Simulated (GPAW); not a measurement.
## Quasiparticle gap of Diamond (Fd-3m, 2 atoms a cell) in GPAW

Aim: the G0W0 gap of Diamond (Fd-3m, 2 atoms a cell) on LDA, step by step.

Calculated with GPAW 26.7.0; LDA and many-body steps on it, plane waves.

**What was measured.**

- Gap 5.47 eV: experimental band gap used as input; bulk crystal (quoted in “Enhanced Electron Emission Performance and Air‐Surface Stability in ScO‐Terminated Diamond for Thermionic Energy Converters”, 2024, pmc:11600692).

- Gap 5.5 eV: band gap, experimental literature value; bulk crystal (quoted in “Fermi level pinning by defects can explain the large reported carbon 1s binding energy variations in diamond”, 2019, arxiv:1902.02958).

**1. The starting structure**

It takes space group Fd-3m (No. 227, cubic). The conventional cell has a = 3.567 Å, b = 3.567 Å, c = 3.567 Å, α = 90.00°, β = 90.00°, γ = 90.00°. C has 4 C at 1.54 Å nearest.

The cell and positions come from the Crystallography Open Database and are kept as given unless a step says otherwise.

**2. Ground state**

This step: GPAW 26.7.0; DFT, LDA, plane waves, PAW.

The ground-state density comes first.

The input, run.py:

```python
import json
import numpy as np
from gpaw.mpi import world
from ase import Atoms
from gpaw import GPAW, PW, FermiDirac

atoms = Atoms(['C', 'C'],
    cell=[[0.0000000000, 1.7833700000, 1.7833700000],
      [1.7833700000, 0.0000000000, 1.7833700000],
      [1.7833700000, 1.7833700000, 0.0000000000]],
    scaled_positions=[[0.0000000000, 0.0000000000, 0.0000000000],
      [0.2500000000, 0.2500000000, 0.2500000000]],
    pbc=(True, True, True))
calc = GPAW(mode=PW(600),
    xc='LDA',
    kpts={'size': (12, 12, 12), 'gamma': True},
    occupations=FermiDirac(0.001),
    nbands=-7,
    convergence={'density': 1e-6, 'bands': -3},
    maxiter=100,
    txt='gs.txt')
atoms.calc = calc
res = {'energy': atoms.get_potential_energy()}
kpts = calc.get_ibz_k_points()
res['kpts'] = kpts
res['eigenvalues'] = [calc.get_eigenvalues(kpt=k) for k in range(len(kpts))]
res['n_electrons'] = calc.get_number_of_electrons()
calc.write('gs.gpw')

if world.rank == 0:
    with open('result.json', 'w') as f:
        json.dump(res, f, default=lambda x: x.tolist())
```

Run with:

```
$ mpirun -n 4 gpaw python run.py
```

Numbers of over 12 decimals in the logs are rounded to 6 here.

Log:

```text
__  _  _
 | _ |_)|_||  |
 |__||  | ||/\| - 26.7.0

Input parameters:
  mode=PW(ecut=600.0),
  convergence={'density': 1e-06, 'bands': -3},
  kpts=MonkhorstPack(size=(12, 12, 12), gamma=True),
  maxiter=100,
  nbands=-7,
  occupations=Occupations(name='fermi-dirac', width=0.001, fixmagmom=False),
  xc=XC(name='LDA')
  [... matrices ...]
Diagonalizing LCAO Hamiltonian
Converting LCAO to pw mode

          C
       C

Atoms  # Å, Bohr magnetons
|   | symbol |        x |        y |        z |    initial magnetic moments |
| 0 |      C | 0.000000 | 0.000000 | 0.000000 | ( 0.0000,  0.0000,  0.0000) |
| 1 |      C | 0.891685 | 0.891685 | 0.891685 | ( 0.0000,  0.0000,  0.0000) |

Unit cell  # Å
| periodic |        x |        y |        z |  lengths |    angles |
|      yes | 0.000000 | 1.783370 | 1.783370 | 2.522066 | 60.000000 |
|      yes | 1.783370 | 0.000000 | 1.783370 | 2.522066 | 60.000000 |
|      yes | 1.783370 | 1.783370 | 0.000000 | 2.522066 | 60.000000 |

Number of symmetries: 24
Symmetry operations  # r_c * U_cc + t_c -> r_c
|    | kind |            matrix            |
|  0 |  E   |  1, 0, 0,  0, 1, 0,  0, 0, 1 |
|  1 |  σ   |  1, 0, 0,  0, 0, 1,  0, 1, 0 |
|  2 |  σ   |  1, 0,-1,  0, 1,-1,  0, 0,-1 |
|  3 |  C3  |  1, 0,-1,  0, 0,-1,  0, 1,-1 |
|  4 |  C3  |  1,-1, 0,  0,-1, 1,  0,-1, 0 |
|  5 |  σ   |  1,-1, 0,  0,-1, 0,  0,-1, 1 |
|  6 |  σ   |  0, 1, 0,  1, 0, 0,  0, 0, 1 |
|  7 |  C3  |  0, 1, 0,  0, 0, 1,  1, 0, 0 |
|  8 |  C2  |  0, 1,-1,  1, 0,-1,  0, 0,-1 |
|  9 |  S4  |  0, 1,-1,  0, 0,-1,  1, 0,-1 |
| 10 |  C3  |  0, 0, 1,  1, 0, 0,  0, 1, 0 |
| 11 |  σ   |  0, 0, 1,  0, 1, 0,  1, 0, 0 |
| 12 |  S4  |  0, 0,-1,  1, 0,-1,  0, 1,-1 |
| 13 |  C3  |  0, 0,-1,  0, 1,-1,  1, 0,-1 |
| 14 |  S4  |  0,-1, 1,  1,-1, 0,  0,-1, 0 |
| 15 |  C2  |  0,-1, 1,  0,-1, 0,  1,-1, 0 |
| 16 |  C3  |  0,-1, 0,  1,-1, 0,  0,-1, 1 |
| 17 |  S4  |  0,-1, 0,  0,-1, 1,  1,-1, 0 |
| 18 |  S4  | -1, 1, 0, -1, 0, 1, -1, 0, 0 |
| 19 |  C3  | -1, 1, 0, -1, 0, 0, -1, 0, 1 |
| 20 |  C3  | -1, 0, 1, -1, 1, 0, -1, 0, 0 |
| 21 |  S4  | -1, 0, 1, -1, 0, 0, -1, 1, 0 |
| 22 |  σ   | -1, 0, 0, -1, 1, 0, -1, 0, 1 |
| 23 |  C2  | -1, 0, 0, -1, 0, 1, -1, 1, 0 |

BZ-sampling:
  Number of BZ points: 1728
  Number of IBZ points: 72

  Monkhorst-Pack size: [12, 12, 12]
  Monkhorst-Pack shift: [0.041667, 0.041667, 0.041667]

K-points  # in reciprocal-cell coordinates
|     |                                coordinates |     weight |
|   0 | ( -0.00000000,  -0.00000000,  -0.00000000) | 0.00057870 |
|   1 | (  0.08333333,   0.08333333,  -0.00000000) | 0.00347222 |
|   2 | (  0.08333333,   0.08333333,   0.08333333) | 0.00462963 |
|   3 | (  0.16666667,   0.08333333,   0.08333333) | 0.00694444 |
|   4 | (  0.16666667,   0.16666667,  -0.00000000) | 0.00347222 |
|   5 | (  0.16666667,   0.16666667,   0.08333333) | 0.01388889 |
|   6 | (  0.16666667,   0.16666667,   0.16666667) | 0.00462963 |
|   7 | (  0.25000000,   0.16666667,   0.08333333) | 0.01388889 |
|   8 | (  0.25000000,   0.16666667,   0.16666667) | 0.01388889 |
|   9 | (  0.25000000,   0.25000000,  -0.00000000) | 0.00347222 |
| ... |                                            |            |
|  71 | (  0.50000000,   0.50000000,   0.50000000) | 0.00231481 |

Plane wave coefficients: 388
Cutoff: 600.0 eV

Spin-components: 1 (collinear spins)
Bands:           11
Projectors:      10
Spin-degeneracy: 2
Datatype:        complex128

  Storage: CPU
  Wave functions: 4_295_808 bytes (1_073_952 per core)
  Projectors: 6_248_448 bytes (1_562_112 per core)
  [... matrices ...]
Parallelization:
  kpt:    4
  domain: 1
  band:   1

Density:
  Valence electrons: 8.0
  Components: 1
  Grid points: [15 15 15]
  Charge: 0.0  # |e|

Potential:
  Grid points: [15 15 15]

species:
  C:
    name:    Carbon
    Z:       6.0
    valence: 4
    core:    2
    charge:  0.0  # [|e|]
    compensation charges:
      type: gauss
      rc: 0.20  # [Å]
      lmax: 2
    cutoffs:
      filter: 1.14  # [Å]
      core: 1.14  # [Å]
    projectors
    | kind |    occ | energy [eV] | rcut [Å] |
    |   2s |  2.000 |     -13.639 |    0.635 |
    |   2p |  2.000 |      -5.414 |    0.635 |
    |    s |        |      13.573 |    0.635 |
    |    p |        |      21.797 |    0.635 |
    |    d |        |       0.000 |    0.635 |

    Using partial waves for C as LCAO basis

Reference energy: -2037.605076  # eV

eigensolver:
  PPCG
  Converge bands: -3
  niter=2

density mixing:
  MSR1-Mixer
  Pratt-step length: 0.05
  Maximum mixing coefficient: 0.75
  Old densities: 10
  SVD Regularization: 0.005
  Good broyden scale: 1.0
  Trust region scale: 1.0
  Backstep threshold: 4.0
  History deletion threshold: 6.0
  Fourier metric: weight=20.0, sigma=0.015

occupation numbers:
  Fermi-Dirac:
    width: 0.0010  # eV

poisson solver:
  ecut: 4800.0  # eV

xc functional:
  name: None

Initialization done in: 1.246 s

convergence criteria:
- Maximum integral of absolute [dens]ity change: 1e-06 electrons / valence electron
- Maximum [total energy] change in last 3 cyles: 0.0005 eV / valence electron
- Maximum integral of absolute [eigenst]ate change: 4e-08 eV^2 / valence electron
maximum number of iterations: 100

SCF iterations
|iter     |     time |      energy | eigst |  dens |
|iter:   1|  |  -20.906246 | +1.37 |       |
|iter:   2|  |  -20.820215 | -0.56 | -0.79 |
|iter:   3|  |  -20.270314 | -1.00 | -0.82 |
|iter:   4|  |  -20.260261 | -2.28 | -1.50 |
|iter:   5|  |  -20.260644 | -4.02 | -2.22 |
|iter:   6|  |  -20.260649c| -6.17 | -3.45 |
|iter:   7|  |  -20.260649c| -7.99c| -4.08 |
|iter:   8|  |  -20.260649c| -8.80c| -5.63 |
|iter:   9|  |  -20.260649c| -9.80c| -6.27c|

Converged in 9 steps
SCF loop duration: 1.558 s (0.173 s/step)
Energy contributions relative to reference atoms: (reference = -2037.605076)
  [... matrices ...]
Energy contributions:
  Kinetic:          17.023711
  Coulomb:         -15.982639
  Zero:              0.035944
  External:          0.000000
  Xc:              -21.337666
  Entropy:          -0.000000
  Spinorbit:         0.000000
  ----------------------------
  Free energy:     -20.260649
  Extrapolated:    -20.260649

dipole moment: (-8.952607, -8.952607, -8.952607)  # |e|*Ang

Fermi level: 13.579
Eigenvalues  # (at kpt = [-0.000, -0.000, -0.000])
| band index |      eig [eV] | occ [0-2] |
|          0 |        -9.517 |     2.000 |
|          1 |        11.806 |     2.000 |
|          2 |        11.806 |     2.000 |
|          3 |        11.806 |     2.000 |
|          4 |        17.354 |     0.000 |
|          5 |        17.354 |     0.000 |
|          6 |        17.354 |     0.000 |
|          7 |        25.359 |     0.000 |
|          8 |        30.828 |     0.000 |
|          9 |        38.554 |     0.000 |
|         10 |        39.061 |     0.000 |

Gap: 4.126 eV
Transition (v -> c):
  (s=0, k=0, n=3, [-0.00, -0.00, -0.00]) -> (s=0, k=18, n=4, [0.33, 0.33, -0.00])
Direct/indirect transitions are different
Direct gap: 5.548 eV
Transition at: (s=0, k=0, n=3, [-0.00, -0.00, -0.00])
# Writing to gs.gpw (mode='')
  [... matrices ...]
```

Wall time 4.7 s (4 MPI ranks of Arm Neoverse V1, shared host); peak memory 0.56 GiB; 18 s of CPU time.

Numbers from this step:

| Property | Result |
| --- | --- |
| total energy | -20.26 eV |
| gap | 4.126 eV |
| k of the valence top | 0, 0, 0 |
| k of the conduction bottom | 0.3333, 0.3333, 0 |
| least direct gap | 5.548 eV |

The gap is indirect, with the least direct gap 1.42 eV higher.

**3. Bands along the symmetry lines**

The cheap functional maps the bands first; the places of the edges decide which points the dearer methods must see.

The input, run.py:

```python
import json
import numpy as np
from gpaw.mpi import world
from gpaw import GPAW

path = [[0.000000, 0.000000, 0.000000],
    [0.062500, 0.000000, 0.062500],
    [0.125000, 0.000000, 0.125000],
    [0.187500, 0.000000, 0.187500],
    [0.250000, 0.000000, 0.250000],
    [0.312500, 0.000000, 0.312500],
    [0.375000, 0.000000, 0.375000],
    [0.437500, 0.000000, 0.437500],
    [0.500000, 0.000000, 0.500000],
    [0.515625, 0.031250, 0.515625],
    [0.531250, 0.062500, 0.531250],
    [0.546875, 0.093750, 0.546875],
    [0.562500, 0.125000, 0.562500],
    [0.578125, 0.156250, 0.578125],
    [0.593750, 0.187500, 0.593750],
    [0.609375, 0.218750, 0.609375],
    [0.625000, 0.250000, 0.625000],
    [0.375000, 0.375000, 0.750000],
    [0.328125, 0.328125, 0.656250],
    [0.281250, 0.281250, 0.562500],
    [0.234375, 0.234375, 0.468750],
    [0.187500, 0.187500, 0.375000],
    [0.140625, 0.140625, 0.281250],
    [0.093750, 0.093750, 0.187500],
    [0.046875, 0.046875, 0.093750],
    [0.000000, 0.000000, 0.000000],
    [0.062500, 0.062500, 0.062500],
    [0.125000, 0.125000, 0.125000],
    [0.187500, 0.187500, 0.187500],
    [0.250000, 0.250000, 0.250000],
    [0.312500, 0.312500, 0.312500],
    [0.375000, 0.375000, 0.375000],
    [0.437500, 0.437500, 0.437500],
    [0.500000, 0.500000, 0.500000],
    [0.500000, 0.468750, 0.531250],
    [0.500000, 0.437500, 0.562500],
    [0.500000, 0.406250, 0.593750],
    [0.500000, 0.375000, 0.625000],
    [0.500000, 0.343750, 0.656250],
    [0.500000, 0.312500, 0.687500],
    [0.500000, 0.281250, 0.718750],
    [0.500000, 0.250000, 0.750000],
    [0.500000, 0.218750, 0.718750],
    [0.500000, 0.187500, 0.687500],
    [0.500000, 0.156250, 0.656250],
    [0.500000, 0.125000, 0.625000],
    [0.500000, 0.093750, 0.593750],
    [0.500000, 0.062500, 0.562500],
    [0.500000, 0.031250, 0.531250],
    [0.500000, 0.000000, 0.500000]]
calc = GPAW('gs.gpw').fixed_density(kpts=path,
    symmetry='off',
    nbands=14,
    convergence={'bands': 10},
    txt='bands.txt')
res = {}
kpts = calc.get_ibz_k_points()
res['kpts'] = kpts
res['eigenvalues'] = [calc.get_eigenvalues(kpt=k) for k in range(len(kpts))]
res['n_electrons'] = calc.get_number_of_electrons()

if world.rank == 0:
    with open('result.json', 'w') as f:
        json.dump(res, f, default=lambda x: x.tolist())
```

Run with:

```
$ mpirun -n 4 gpaw python run.py
```

Log:

```text
Diagonalizing LCAO Hamiltonian
Converting LCAO to pw mode
convergence criteria:
- Maximum integral of absolute [eigenst]ate change: 4e-08 eV^2 / valence electron
maximum number of iterations: 100

SCF iterations
|iter     |     time |      energy | eigst |  dens |
|iter:   1|  |             | +2.37 |       |
|iter:   2|  |             | +0.66 |       |
|iter:   3|  |             | -0.97 |       |
|iter:   4|  |             | -3.20 |       |
|iter:   5|  |             | -5.03 |       |
|iter:   6|  |             | -6.90 |       |
|iter:   7|  |             | -8.31c|       |
SCF steps: 7
  __  _  _
 | _ |_)|_||  |
 |__||  | ||/\| - 26.7.0

Input parameters:
  mode=PW(ecut=600.0),
  convergence={'bands': 10},
  gpts=array([15, 15, 15]),
  kpts=KPoints(kpts=array([[0.      , 0.      , 0.      ],
         [0.0625  , 0.      , 0.0625  ],
         [0.125   , 0.      , 0.125   ],
         [0.1875  , 0.      , 0.1875  ],
[...]
[0.515625, 0.03125 , 0.515625],
[...]
[0.546875, 0.09375 , 0.546875],
[...]
[0.578125, 0.15625 , 0.578125],
[...]
[0.609375, 0.21875 , 0.609375],
[...]
[0.328125, 0.328125, 0.65625 ],
[...]
[0.234375, 0.234375, 0.46875 ],
[...]
[0.140625, 0.140625, 0.28125 ],
[...]
[0.046875, 0.046875, 0.09375 ],
[...]
[0.5     , 0.0625  , 0.5625  ],
         [0.5     , 0.03125 , 0.53125 ],
         [0.5     , 0.      , 0.5     ]])),
  maxiter=100,
  nbands=14,
  occupations=Occupations(name='fermi-dirac', width=0.001, fixmagmom=False),
  parallel={},
  symmetry=Symmetry(point_group=False, time_reversal=False),
  xc=XC(name='LDA')
```

Elapsed: 3.9 s, on 4 MPI ranks; peak memory 0.45 GiB.

This step gave:

| Quantity | Value |
| --- | --- |
| gap | 4.102 eV |
| k of the valence top | 0, 0, 0 |
| k of the conduction bottom | 0.375, 0, 0.375 |
| least direct gap | 5.548 eV |

The gap is 4.102 eV, −0.024 eV from the run before at this level.

The electronic bands at the labelled points (eV, zero at the top of the highest filled band; v1 is the highest filled band, c1 the lowest empty one):

| point | v4 | v3 | v2 | v1 | c1 | c2 | c3 | c4 |
| --- | --- | --- | --- | --- | --- | --- | --- | --- |
| Γ | -21.32 | 0.00 | 0.00 | 0.00 | 5.55 | 5.55 | 5.55 | 13.55 |
| halfway | -19.04 | -4.41 | -4.12 | -4.12 | 4.42 | 10.19 | 11.49 | 11.49 |
| X | -12.62 | -12.62 | -6.29 | -6.29 | 4.71 | 4.71 | 16.63 | 16.63 |
| halfway | -12.52 | -12.36 | -7.58 | -6.05 | 4.94 | 6.61 | 15.96 | 16.31 |
| U | -12.78 | -11.60 | -9.36 | -5.36 | 5.62 | 10.66 | 14.24 | 15.54 |
| jump to K | -12.78 | -11.60 | -9.36 | -5.36 | 5.62 | 10.66 | 14.24 | 15.54 |
| halfway | -18.77 | -6.43 | -5.56 | -1.74 | 8.09 | 8.62 | 9.99 | 13.64 |
| Γ | -21.32 | 0.00 | 0.00 | 0.00 | 5.55 | 5.55 | 5.55 | 13.55 |
| halfway | -19.61 | -6.54 | -1.74 | -1.74 | 7.73 | 7.73 | 8.19 | 14.60 |
| L | -15.49 | -13.37 | -2.79 | -2.79 | 8.39 | 8.39 | 9.01 | 15.42 |
| halfway | -14.48 | -12.33 | -6.26 | -4.69 | 8.18 | 9.45 | 13.04 | 14.72 |
| W | -11.79 | -11.79 | -8.36 | -8.36 | 10.45 | 10.45 | 12.34 | 12.34 |
| halfway | -12.27 | -12.27 | -7.33 | -7.33 | 6.81 | 6.81 | 15.44 | 15.44 |
| X | -12.62 | -12.62 | -6.29 | -6.29 | 4.71 | 4.71 | 16.63 | 16.63 |

The electronic bands as a text plot (rows in eV, shown from -8.0 to 10.1 only):

```
    9.7 |    +           +    +++                     ++ + +
    9.0 |                       +              +++++++  +   +
    8.2 |       ++            +++++         ++++++++++++
    7.5 |  ++           +   ++     ++      ++
    6.7 |         +    +   +     ++      ++                  +
    6.0 | +               +        +++  +                     +
    5.2 |++++      ++ ++++            ++                       ++
    4.4 |    ++++++++++
    3.7 |
    2.9 |
    2.2 |
    1.4 |
    0.7 |
   -0.1 |**                        ******
   -0.8 | *                      **  *  ****
   -1.6 |  **                   *           *
   -2.3 |    *                **   **    **  ***
   -3.1 |    *                                  *****
   -3.9 |     **            **   **                 **
   -4.6 |     **           *     **        *          *
   -5.4 |       ***      **     *                    * *
   -6.1 |       ** ******       *                     *         *
   -6.9 |             *       **            *           *     **
   -7.6 |              *                               * *   *
         Γ           X  U|K            Γ         L        W     X
```

**4. Empty states on the mesh, 8×8×8 mesh, 69 bands**

The sums over transitions need many empty states on a uniform mesh; this step solves for them.

The input, run.py:

```python
import json
import numpy as np
from gpaw.mpi import world
from gpaw import GPAW

calc = GPAW('gs.gpw').fixed_density(kpts={'size': (8, 8, 8), 'gamma': True},
    parallel={'domain': 1, 'band': 1},
    txt='nscf.txt')
calc.diagonalize_full_hamiltonian(nbands=69)
calc.write('full.gpw', mode='all')
res = {}
kpts = calc.get_ibz_k_points()
res['kpts'] = kpts
res['eigenvalues'] = [calc.get_eigenvalues(kpt=k) for k in range(len(kpts))]
res['n_electrons'] = calc.get_number_of_electrons()

if world.rank == 0:
    with open('result.json', 'w') as f:
        json.dump(res, f, default=lambda x: x.tolist())
```

Run with:

```
$ mpirun -n 4 gpaw python run.py
```

Log:

```text
Diagonalizing LCAO Hamiltonian
Converting LCAO to pw mode
convergence criteria:
- Maximum integral of absolute [eigenst]ate change: 4e-08 eV^2 / valence electron
maximum number of iterations: 100

SCF iterations
|iter     |     time |      energy | eigst |  dens |
|iter:   1|  |             | +1.50 |       |
|iter:   2|  |             | -0.32 |       |
|iter:   3|  |             | -2.55 |       |
|iter:   4|  |             | -4.22 |       |
|iter:   5|  |             | -5.99 |       |
|iter:   6|  |             | -7.47c|       |
SCF steps: 6
  __  _  _
 | _ |_)|_||  |
 |__||  | ||/\| - 26.7.0

Input parameters:
  mode=PW(ecut=600.0),
  convergence={'density': 1e-06, 'bands': -3},
  gpts=array([15, 15, 15]),
  kpts=MonkhorstPack(size=(8, 8, 8), gamma=True),
  maxiter=100,
  nbands=11,
  occupations=Occupations(name='fermi-dirac', width=0.001, fixmagmom=False),
  parallel={'domain': 1, 'band': 1},
  xc=XC(name='LDA')
Matrix size: 375x375
# Writing to full.gpw (mode='all')
  [... matrices ...]

timing:  # [seconds]
  Total: 0.890  # ━━━━━━━━━━━━━━━━━━━━━━━━━━━━━━━━━━━━━━━━━━━━━━━━━━━━━━━━━━━
```

Elapsed: 4.3 s, on 4 MPI ranks; peak memory 0.63 GiB; 17 s of CPU time.

This step gave:

| Property | Result |
| --- | --- |
| gap | 4.102 eV |
| k of the valence top | 0, 0, 0 |
| k of the conduction bottom | 0.375, 0.375, 0 |
| least direct gap | 5.548 eV |
| k points computed | 29 |
| lowest point of the top converged band, above the valence top | 158.9773 eV |

On this mesh the gap is 4.102 eV.

[end of part 1 of 2]

[Paths, hosts, dates, memory and timing lines, banners, echoed tables and standing remarks are left out of the program output.]

[Logs are printed without paths, hosts, clocks, repeated set-up lines and the standing remarks that a program may print on its own settings, such as how far it seeks lower states.]

[Runs of the session that timed out or met a known fault of the program may be left out.]

[Hosts, paths, dates, database ids (printed as entryN), source tags and the programs' standing remarks are cut or masked in the printed files.]
